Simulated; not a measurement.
The system is GdSi2Rh2, space group I4/mmm.

```xyz
10
Lattice="-2.0271 2.0271 5.0064 2.0271 -2.0271 5.0064 4.0542 4.0542 -10.0127" Properties=species:S:1:pos:R:3 pbc="T T T"
Gd    0.0000    0.0000    0.0000
Gd    2.0271    2.0271   -5.0064
Si    0.0000    0.0000    6.2393
Si    2.0271    2.0271    1.2329
Si    0.0000    0.0000    3.7735
Si    2.0271    2.0271   -1.2329
Rh    0.0000    2.0271    2.5032
Rh    2.0271    4.0542   -2.5032
Rh    2.0271    0.0000    2.5032
Rh    4.0542    2.0271   -2.5032
```

Method: PBE with U = 6 eV on Gd f; plane-wave spin-polarised DFT, collinear, default PAW files, self-consistent single point. Settings: cutoff 420 eV, 14×14×7 k-mesh, Fermi-Dirac occupations, smearing width 0.05 eV, initial order antiferro q=(0,0,1/2) +-, supercell matrix ([1, 0, 0], [0, 1, 0], [0, 0, 2]), start orbitals atoms, starting moments 7 -7 0 0 0 0 0 0 0 0 μB. Functional: PBE with U = 6 eV on Gd f. The cell is a computed entry of a database, at its computed volume; whether it is the phase that this substance takes at low temperature was not checked, so the results belong to this structure alone. The 4f shell is half filled, so it carries no orbital moment to first order.

Q: What does the calculation give for the site moment?

By Hund's rule a half-filled 4f shell holds seven parallel spins, so Gd carries about 7 μB. Opposed moments of equal size cancel, so the cell has no net moment. Symmetry leaves 3 kinds of site among the 10 atoms, and equivalent atoms carry values of equal size. Of the site moment by atom, the largest in size is 7.11 μB, on Gd1.

Site moment by atom:

```csv
atom,site moment (μB)
Gd1,7.11
Gd2,-7.11
Si3,0.00
Si4,0.00
Si5,0.00
Si6,0.00
Rh7,0.00
Rh8,0.00
Rh9,0.00
Rh10,0.00
```

Measured cost: 93 s on 4 threads of Arm Neoverse V2, shared host (SCF, PBE+U, spin-polarised, GdSi2Rh2, 10 atoms, k-mesh 14×14×7, cutoff 420 eV).

[Logs and program files are shortened in this print: banners, set-up blocks, solver, clock and traceback lines can be left out without a mark of their own.]

[Logs are printed without paths, hosts, clocks, repeated set-up lines and the standing remarks that a program may print on its own settings, such as how far it seeks lower states.]

[Hosts, paths, dates, database ids (printed as entryN), source tags and the programs' standing remarks are cut or masked in the printed files.]

[Where a cell is said to come from a database of computed structures, the database is the Materials Project.]
